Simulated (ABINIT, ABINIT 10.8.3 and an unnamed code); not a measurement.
**Excitons of Rb2LiAlF6 (Fm-3m): kernels and approximations**

Wanted: excitons and ε₂ of Rb2LiAlF6 (Fm-3m), with cost.

Program: ABINIT 10.8.3 and the unnamed code. Level of theory: PBEsol and many-body steps on it, plane waves. Results are calculated unless marked as measured.

Report form: the programs' logs are mostly left out.

## Step 1: Set-up

Symmetry: Fm-3m, No. 225, cubic system. The conventional cell has a = 8.228 Å, b = 8.228 Å, c = 8.228 Å, α = 90.00°, β = 90.00°, γ = 90.00°. Rb has 12 F at 2.92 Å nearest. Li has 6 F at 2.26 Å nearest. Nearest to Al lie 6 F at 1.86 Å. Nearest to F lie 1 Al at 1.86 Å and 1 Li at 2.26 Å and 4 Rb at 2.92 Å. Farther neighbours and most contacts between anions are not listed.

The cell and positions are those that the Materials Project relaxed with its own functionals (PBE, PBE+U or r2SCAN), kept fixed.

## Step 2: Empty states on the mesh, 2×2×2 mesh, 111 bands

This step: ABINIT 10.8.3; DFT, PBEsol, plane waves, norm-conserving pseudopotentials.

The sums over transitions need many empty states on a uniform mesh; this step solves for them.

File run.abi:

```
acell 3*1.0 Angstrom
rprim 
  0.000000000000 4.113943000000 4.113943000000
  4.113943000000 0.000000000000 4.113943000000
  4.113943000000 4.113943000000 -0.000000000000
ntypat 4
znucl 37 3 13 9
natom 10
typat 1 1 2 3 4 4 4 4 4 4
xred 
  0.750000000000 0.750000000000 0.750000000000
  0.250000000000 0.250000000000 0.250000000000
  0.500000000000 0.500000000000 0.500000000000
  0.000000000000 -0.000000000000 -0.000000000000
  0.774175000000 0.225825000000 0.225825000000
  0.225825000000 0.225825000000 0.774175000000
  0.225825000000 0.774175000000 0.774175000000
  0.225825000000 0.774175000000 0.225825000000
  0.774175000000 0.225825000000 0.774175000000
  0.774175000000 0.774175000000 0.225825000000
pp_dirpath "pseudos"
pseudos "Rb.upf, Li.upf, Al.upf, F.upf"
ecut 36
ngkpt 2 2 2
nshiftk 1
shiftk 0 0 0
kptopt 1
chksymbreak 0
iscf -2
irdden 1
istwfk *1
nband 111
nbdbuf 10
tolwfr 1e-09
nstep 60
prtvol 0
indata_prefix "in"
outdata_prefix "out"
tmpdata_prefix "tmp"
```

Started as:

```
$ OMP_NUM_THREADS=1 mpirun -n 4 abinit run.abi > log
```

This step gave:

| Quantity | Value |
| --- | --- |
| gap | 7.106 eV |
| k of the valence top | 0, 0, 0 |
| k of the conduction bottom | 0, 0, 0 |
| least direct gap | 7.106 eV |
| k points computed | 3 |
| lowest point of the top converged band, above the valence top | 34.29 eV |

On this mesh the gap is 7.106 eV.

The density comes from a self-consistent run that is not shown.

## Step 3: Screening, 2×2×2 mesh, 101 bands, screening to 98 eV

The RPA dielectric matrix is built and inverted for each q.

This step: RPA screening on PBEsol, plane waves, norm-conserving pseudopotentials.

run.abi: that of step 2 with these lines changed.

```diff
@@ -28,10 +28,11 @@
 chksymbreak 0
-iscf -2
-irdden 1
 istwfk *1
-nband 111
-nbdbuf 10
-tolwfr 1e-09
-nstep 60
-prtvol 0
+occopt 1
+irdwfk 1
+optdriver 3
+nband 101
+ecuteps 3.6
+inclvkb 2
+awtr 1
+symchi 1
 indata_prefix "in"
```

Numbers from this step:

| Property | Result |
| --- | --- |
| ε∞ with local fields, on this mesh, along the program's q direction | 2.067 |
| the same without local fields | 2.235 |
| plasma frequency | 25.56 eV |
| plane waves in the screening matrix | 331 |

Local fields lower ε∞ by 8 %. On a Γ-centred mesh this coarse the value itself is usually too large, while a short band sum pulls it down.

## Step 4: Self-energy, 2×2×2 mesh, 101 bands, screening to 98 eV

The self-energy is evaluated for the states that the input lists, and the levels follow from it, in one-shot runs by the linearised quasiparticle equation.

This step: G0W0 on PBEsol, plane waves, norm-conserving pseudopotentials.

run.abi: that of step 3 with these lines changed.

```diff
@@ -31,8 +31,15 @@
 irdwfk 1
-optdriver 3
+optdriver 4
 nband 101
+gwcalctyp 0
+ecutsigx 36
+symsigma 1
+nkptgw 1
+kptgw 
+  0.0000000000 0.0000000000 0.0000000000
+bdgw 
+  31 37
 ecuteps 3.6
-inclvkb 2
-awtr 1
-symchi 1
+irdscr 1
+ppmodel 1
 indata_prefix "in"
```

This step gave:

- G0W0 gap on the points computed: 11.03 eV
- starting gap on the mesh: 7.106 eV
- k of the valence top: 0, 0, 0
- k of the conduction bottom: 0, 0, 0
- least direct G0W0 gap on the computed points: 11.03 eV

The gap on the mesh goes from 7.11 eV to 11.03 eV, a correction of +3.93 eV.

The gap opens by 3.925 eV; the next steps shift the empty bands rigidly by 3.925 eV.

## Step 5: Excitons

Light makes an electron and a hole together. The Bethe-Salpeter equation adds their screened attraction and their exchange, in a window of bands around the gap.

This step: Bethe-Salpeter equation on PBEsol with a scissors shift, plane waves, norm-conserving pseudopotentials.

run.abi: that of step 4 with these lines changed.

```diff
@@ -31,15 +31,17 @@
 irdwfk 1
-optdriver 4
-nband 101
-gwcalctyp 0
-ecutsigx 36
-symsigma 1
-nkptgw 1
-kptgw 
-  0.0000000000 0.0000000000 0.0000000000
-bdgw 
-  31 37
+optdriver 99
+bs_calctype 1
+mbpt_sciss 3.925 eV
+bs_loband 16
+nband 40
+bs_exchange_term 1
+bs_coulomb_term 11
+bs_coupling 0
+bs_algorithm 1
+bs_freq_mesh 0 17 0.1 eV
+zcut 0.15 eV
 ecuteps 3.6
+ecutwfn 18
+inclvkb 2
 irdscr 1
-ppmodel 1
 indata_prefix "in"
```

Numbers from this step:

- direct gap of the transition levels: 11.03 eV
- transitions in the window: 1008
- first strong exciton (over a fiftieth of the strongest listed): 9.523 eV
- lowest state: 9.185 eV
- binding of the lowest state below the direct gap: 1.846 eV
- Coulomb term of one mesh cell: 1.908 eV

The binding is 0.97 times the screened Coulomb term of one mesh cell (1.91 eV), so it is not shown settled.

The lowest state lies at 9.185 eV, 1.846 eV under the direct gap.

Lines within 3 meV are set at the lowest of them, and the highest group, which the list may cut short, is left out. Lines of the exciton spectrum (strongest = 100):

| position (eV) | lines merged | oscillator strength, relative |
| --- | --- | --- |
| 9.185 | 2 | 0.6 |
| 9.190 | 1 | 0.0 |
| 9.523 | 1 | 53 |
| 9.528 | 2 | 100 |
| 9.795 | 1 | 0.0 |
| 9.802 | 2 | 0.0 |
| 10.377 | 2 | 0.1 |
| 10.474 | 1 | 0.0 |
| 10.497 | 2 | 0.1 |
| 10.869 | 1 | 0.2 |

The ε₂ has structure finer than the step of the table below, so its rows give means over 0.5 eV, whole bins alone (the curve runs from 0 to 16.9 eV). Peaks (eV: height): BSE 9.50: 3.88, 11.10: 5.10, 12.70: 1.16; no electron-hole interaction 11.40: 1.02, 13.40: 3.37, 14.90: 2.58; Kohn-Sham, no shift 7.40: 1.05, 9.50: 3.56, 11.00: 2.63, 12.90: 1.63.

Mean over the three Cartesian directions of q; broadening 0.15 eV; transition window only. Limits: finite bands, cutoff and mesh; no spin-orbit coupling; coarse k mesh; exciton not shown settled in the k mesh. The ε₂ by photon energy; means over each step:

| photon energy (eV) | BSE | no electron-hole interaction | Kohn-Sham, no shift |
| --- | --- | --- | --- |
| 0.5 | 5.0e-4 | 2.2e-4 | 6.4e-4 |
| 1.0 | 0.001 | 4.7e-4 | 0.00129 |
| 1.5 | 0.00153 | 7.3e-4 | 0.00198 |
| 2.0 | 0.00212 | 9.8e-4 | 0.00276 |
| 2.5 | 0.00276 | 0.00124 | 0.00363 |
| 3.0 | 0.00350 | 0.00153 | 0.00466 |
| 3.5 | 0.00434 | 0.00186 | 0.00593 |
| 4.0 | 0.00537 | 0.00222 | 0.00753 |
| 4.5 | 0.00661 | 0.00262 | 0.00964 |
| 5.0 | 0.00822 | 0.00310 | 0.0126 |
| 5.5 | 0.0103 | 0.00362 | 0.0173 |
| 6.0 | 0.0132 | 0.00426 | 0.0259 |
| 6.5 | 0.0173 | 0.00503 | 0.0476 |
| 7.0 | 0.0236 | 0.00598 | 0.186 |
| 7.5 | 0.0343 | 0.00717 | 0.663 |
| 8.0 | 0.0556 | 0.00873 | 0.147 |
| 8.5 | 0.112 | 0.0109 | 0.141 |
| 9.0 | 0.424 | 0.0140 | 0.440 |
| 9.5 | 2.44 | 0.0190 | 2.44 |
| 10.0 | 0.605 | 0.0285 | 1.22 |
| 10.5 | 0.481 | 0.0547 | 1.15 |
| 11.0 | 2.97 | 0.268 | 2.31 |
| 11.5 | 1.39 | 0.604 | 1.86 |
| 12.0 | 0.574 | 0.132 | 0.602 |
| 12.5 | 0.947 | 0.156 | 0.710 |
| 13.0 | 0.861 | 0.605 | 1.40 |
| 13.5 | 0.889 | 2.52 | 0.399 |
| 14.0 | 0.574 | 1.09 | 0.133 |
| 14.5 | 0.243 | 1.30 | 0.101 |
| 15.0 | 0.530 | 2.35 | 0.130 |
| 15.5 | 0.556 | 1.69 | 0.0738 |
| 16.0 | 0.214 | 0.512 | 0.0248 |
| 16.5 | 0.0789 | 0.879 | 0.0156 |

## Step 6: Triplet (no exchange term)

run.abi: that of step 5 with these lines changed.

```diff
@@ -34,5 +34,5 @@
 mbpt_sciss 3.925 eV
-bs_loband 16
-nband 40
-bs_exchange_term 1
+bs_loband 17
+nband 39
+bs_exchange_term 0
 bs_coulomb_term 11
@@ -40,3 +40,3 @@
 bs_algorithm 1
-bs_freq_mesh 0 17 0.1 eV
+bs_freq_mesh 0 15 0.1 eV
 zcut 0.15 eV
```

The lowest triplet lies at 9.141 eV; without spin-orbit coupling triplets are dark, so no spectrum is read.

## Step 7: Beyond Tamm-Dancoff

run.abi: that of step 6 with these lines changed.

```diff
@@ -36,5 +36,5 @@
 nband 39
-bs_exchange_term 0
+bs_exchange_term 1
 bs_coulomb_term 11
-bs_coupling 0
+bs_coupling 1
 bs_algorithm 1
```

Numbers from this step:

- direct gap of the transition levels: 11.03 eV
- transitions in the window: 816
- lowest state: 9.19 eV
- binding of the lowest state below the direct gap: 1.841 eV
- Coulomb term of one mesh cell: 1.908 eV

The binding is 0.96 times the screened Coulomb term of one mesh cell (1.91 eV), so it is not shown settled.

The lowest state lies at 9.190 eV, 1.841 eV under the direct gap.

The ε₂ has structure finer than the step of the table below, so its rows give means over 0.5 eV, whole bins alone (the curve runs from 0 to 15 eV). Peaks (eV: height): BSE 9.50: 3.58, 11.10: 4.56, 12.70: 1.10; no electron-hole interaction 11.40: 1.02, 13.40: 3.37; Kohn-Sham, no shift 7.40: 1.05, 9.50: 3.56, 11.00: 2.61, 12.90: 1.36.

Mean over the three Cartesian directions of q; broadening 0.15 eV; transition window only. Limits: finite bands, cutoff and mesh; no spin-orbit coupling; coarse k mesh; exciton not shown settled in the k mesh. The ε₂ by photon energy; means over each step:

| photon energy (eV) | BSE | no electron-hole interaction | Kohn-Sham, no shift |
| --- | --- | --- | --- |
| 0.5 | 4.9e-4 | 2.2e-4 | 6.2e-4 |
| 1.0 | 9.3e-4 | 4.4e-4 | 0.00124 |
| 1.5 | 0.00144 | 6.8e-4 | 0.00193 |
| 2.0 | 0.00201 | 9.2e-4 | 0.00268 |
| 2.5 | 0.00261 | 0.00118 | 0.00352 |
| 3.0 | 0.00331 | 0.00148 | 0.00452 |
| 3.5 | 0.00410 | 0.00178 | 0.00575 |
| 4.0 | 0.00506 | 0.00214 | 0.00728 |
| 4.5 | 0.00625 | 0.00251 | 0.00937 |
| 5.0 | 0.00774 | 0.00300 | 0.0124 |
| 5.5 | 0.00971 | 0.00350 | 0.0170 |
| 6.0 | 0.0124 | 0.00410 | 0.0255 |
| 6.5 | 0.0163 | 0.00484 | 0.0471 |
| 7.0 | 0.0222 | 0.00580 | 0.186 |
| 7.5 | 0.0323 | 0.00694 | 0.662 |
| 8.0 | 0.0521 | 0.00847 | 0.146 |
| 8.5 | 0.105 | 0.0106 | 0.140 |
| 9.0 | 0.386 | 0.0137 | 0.439 |
| 9.5 | 2.30 | 0.0186 | 2.44 |
| 10.0 | 0.595 | 0.0281 | 1.21 |
| 10.5 | 0.431 | 0.0542 | 1.15 |
| 11.0 | 2.71 | 0.267 | 2.30 |
| 11.5 | 1.52 | 0.603 | 1.77 |
| 12.0 | 0.582 | 0.131 | 0.559 |
| 12.5 | 0.917 | 0.155 | 0.549 |
| 13.0 | 0.871 | 0.603 | 1.10 |
| 13.5 | 0.848 | 2.51 | 0.279 |
| 14.0 | 0.553 | 1.09 | 0.0920 |
| 14.5 | 0.211 | 1.29 | 0.0403 |

## Step 8: Dielectric constant by perturbation theory

This step: unnamed code; DFT, PBEsol, linear response to an electric field, plane waves, PAW.

The response to a uniform field gives ε∞, a yardstick for the screening that GW builds on its mesh.

File input.yaml:

```yaml
crystal:
  lattice:
    - [0.0, 4.113943, 4.113943]
    - [4.113943, 0.0, 4.113943]
    - [4.113943, 4.113943, 0.0]
  atoms:
    - { symbol: Rb, position: [0.75, 0.75, 0.75] }
    - { symbol: Rb, position: [0.25, 0.25, 0.25] }
    - { symbol: Li, position: [0.5, 0.5, 0.5] }
    - { symbol: Al, position: [0.0, 0.0, 0.0] }
    - { symbol: F, position: [0.774175, 0.225825, 0.225825] }
    - { symbol: F, position: [0.225825, 0.225825, 0.774175] }
    - { symbol: F, position: [0.225825, 0.774175, 0.774175] }
    - { symbol: F, position: [0.225825, 0.774175, 0.225825] }
    - { symbol: F, position: [0.774175, 0.225825, 0.774175] }
    - { symbol: F, position: [0.774175, 0.774175, 0.225825] }
kpoints:
  mp_grid: { grid: [6, 6, 6] }
hamiltonian:
  xc: pbesol
scf:
  occupations: { method: fixed }
dielectric: {}
```

Started as:

```
$ dft run input.yaml --threads 4 --pin off --max-ram 5529MiB --backend cpu --events-out ev --progress --plain --runs-dir out
```

Wall time 12 s (4 threads); peak memory 1 GiB; 45 s of CPU time.

The field response gives a mean ε∞ of 2.17, which the model screening below takes as its input.

## Step 9: Model screening

This step: ABINIT 10.8.3; Bethe-Salpeter equation on PBEsol with a scissors shift, plane waves, norm-conserving pseudopotentials.

run.abi: that of step 7 with these lines changed.

```diff
@@ -34,9 +34,9 @@
 mbpt_sciss 3.925 eV
-bs_loband 17
-nband 39
+bs_loband 16
+nband 40
 bs_exchange_term 1
-bs_coulomb_term 11
-bs_coupling 1
-bs_algorithm 1
-bs_freq_mesh 0 15 0.1 eV
+bs_coulomb_term 21
+bs_coupling 0
+bs_algorithm 2
+bs_freq_mesh 0 17 0.1 eV
 zcut 0.15 eV
@@ -45,3 +45,6 @@
 inclvkb 2
-irdscr 1
+mdf_epsinf 2.17
+irdden 1
+bs_haydock_niter 300
+bs_haydock_tol -0.02 0
 indata_prefix "in"
```

Started as:

```
$ OMP_NUM_THREADS=1 mpirun -n 4 abinit run.abi > log
```

This step gave:

```yaml
direct_gap_of_the_transition_levels: 11.03 eV
transitions_in_the_window: 1008
coulomb_term_of_one_mesh_cell: 1.819 eV
```

The ε₂ has structure finer than the step of the table below, so its rows give means over 0.5 eV, whole bins alone (the curve runs from 0 to 16.9 eV). Peaks (eV: height): BSE 9.60: 3.53, 11.20: 5.14, 12.80: 1.22; no electron-hole interaction 11.40: 1.02, 13.40: 3.37, 14.90: 2.58; Kohn-Sham, no shift 7.40: 1.05, 9.50: 3.56, 11.00: 2.63, 12.90: 1.63.

Mean over the three Cartesian directions of q; broadening 0.15 eV; transition window only. Limits: finite bands, cutoff and mesh; no spin-orbit coupling; coarse k mesh; exciton not shown settled in the k mesh. Table of ε₂ by photon energy; means over each step:

| photon energy (eV) | BSE | no electron-hole interaction | Kohn-Sham, no shift |
| --- | --- | --- | --- |
| 0.5 | 5.0e-4 | 2.2e-4 | 6.4e-4 |
| 1.0 | 9.8e-4 | 4.7e-4 | 0.00129 |
| 1.5 | 0.00149 | 7.3e-4 | 0.00198 |
| 2.0 | 0.00202 | 9.8e-4 | 0.00276 |
| 2.5 | 0.00262 | 0.00124 | 0.00363 |
| 3.0 | 0.00331 | 0.00153 | 0.00466 |
| 3.5 | 0.00411 | 0.00186 | 0.00593 |
| 4.0 | 0.00505 | 0.00222 | 0.00753 |
| 4.5 | 0.00622 | 0.00262 | 0.00964 |
| 5.0 | 0.00768 | 0.00310 | 0.0126 |
| 5.5 | 0.00959 | 0.00362 | 0.0173 |
| 6.0 | 0.0121 | 0.00426 | 0.0259 |
| 6.5 | 0.0158 | 0.00503 | 0.0476 |
| 7.0 | 0.0212 | 0.00598 | 0.186 |
| 7.5 | 0.0302 | 0.00717 | 0.663 |
| 8.0 | 0.0471 | 0.00873 | 0.147 |
| 8.5 | 0.0882 | 0.0109 | 0.141 |
| 9.0 | 0.264 | 0.0140 | 0.440 |
| 9.5 | 2.02 | 0.0190 | 2.44 |
| 10.0 | 0.892 | 0.0285 | 1.22 |
| 10.5 | 0.387 | 0.0547 | 1.15 |
| 11.0 | 2.27 | 0.268 | 2.31 |
| 11.5 | 2.20 | 0.604 | 1.86 |
| 12.0 | 0.594 | 0.132 | 0.602 |
| 12.5 | 0.871 | 0.156 | 0.710 |
| 13.0 | 0.980 | 0.605 | 1.40 |
| 13.5 | 0.929 | 2.52 | 0.399 |
| 14.0 | 0.671 | 1.09 | 0.133 |
| 14.5 | 0.267 | 1.30 | 0.101 |
| 15.0 | 0.483 | 2.35 | 0.130 |
| 15.5 | 0.614 | 1.69 | 0.0738 |
| 16.0 | 0.263 | 0.512 | 0.0248 |
| 16.5 | 0.0912 | 0.879 | 0.0156 |

(Part 1 of 2 ends here.)

[Paths, hosts, dates, memory and timing lines, banners, echoed tables and standing remarks are left out of the program output.]

[Logs are printed without paths, hosts, clocks, repeated set-up lines and the standing remarks that a program may print on its own settings, such as how far it seeks lower states.]

[Runs of the session that timed out or met a known fault of the program may be left out.]

[Hosts, paths, dates, database ids (printed as entryN), source tags and the programs' standing remarks are cut or masked in the printed files.]

[G0W0 gaps are taken among the corrected bands and points alone; a level outside them can change the order at an edge.]

[Where the unnamed code stands beside ABINIT at settings called matched, ABINIT's density can come from a denser mesh and the files from another edition; pairs whose starting gaps differed by over 0.03 eV were left out, so agreement reads better than it is.]
